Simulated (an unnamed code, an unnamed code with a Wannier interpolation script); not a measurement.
Planning a run of the unnamed code on PbI2 (P6_3mc). The input:

```yaml
crystal:
  lattice:
    - [4.557, 0.0, 0.0]
    - [-2.2785, 3.946477765, 0.0]
    - [0.0, 0.0, 13.958]
  atoms:
    - { symbol: Pb, position: [0.3333333333, 0.6666666667, 0.0] }
    - { symbol: Pb, position: [0.6666666667, 0.3333333333, 0.5] }
    - { symbol: I, position: [0.3333333333, 0.6666666667, 0.367] }
    - { symbol: I, position: [0.6666666667, 0.3333333333, 0.867] }
    - { symbol: I, position: [0.0, 0.0, 0.633] }
    - { symbol: I, position: [0.0, 0.0, 0.133] }
kpoints:
  mp_grid: { grid: [6, 6, 2] }
hamiltonian:
  xc: lda
scf:
  occupations: { method: fixed }
gw:
  n_empty_bands: 486
  ecut_chi: 90
  qp_bands: [v12, c6]
  screening: { model: godby_needs }
```

```sh
dft run input.yaml --threads 3 --pin off --max-ram 92160MiB --backend cuda --events-out ev --progress --plain --runs-dir out --devices 1 --max-vram 13GiB  # rebuilt from the run's record
```

Estimate wall time and host memory on 1 × NVIDIA H100 80GB HBM3 (shared by 6 runs) with 3 threads of AMD EPYC 7R13 (Zen 3), shared host.

It took 3.1 min; on shared hardware allow 94 s to 6.3 min. Peak host memory was 4.7 GiB. The sizes that set the cost: 4937 plane waves a state, 14 irreducible k points, 534 bands summed, 501 plane waves in the screening and 7 SCF cycles.

The screening grows as filled bands × empty bands × pairs of k points, times the square of the screening basis for the matrix.

[Paths, hosts, dates, memory and timing lines, banners, echoed tables and standing remarks are left out of the program output.]

[Logs are printed without paths, hosts, clocks, repeated set-up lines and the standing remarks that a program may print on its own settings, such as how far it seeks lower states.]

[Runs of the session that timed out or met a known fault of the program may be left out.]

[Hosts, paths, dates, database ids (printed as entryN), source tags and the programs' standing remarks are cut or masked in the printed files.]
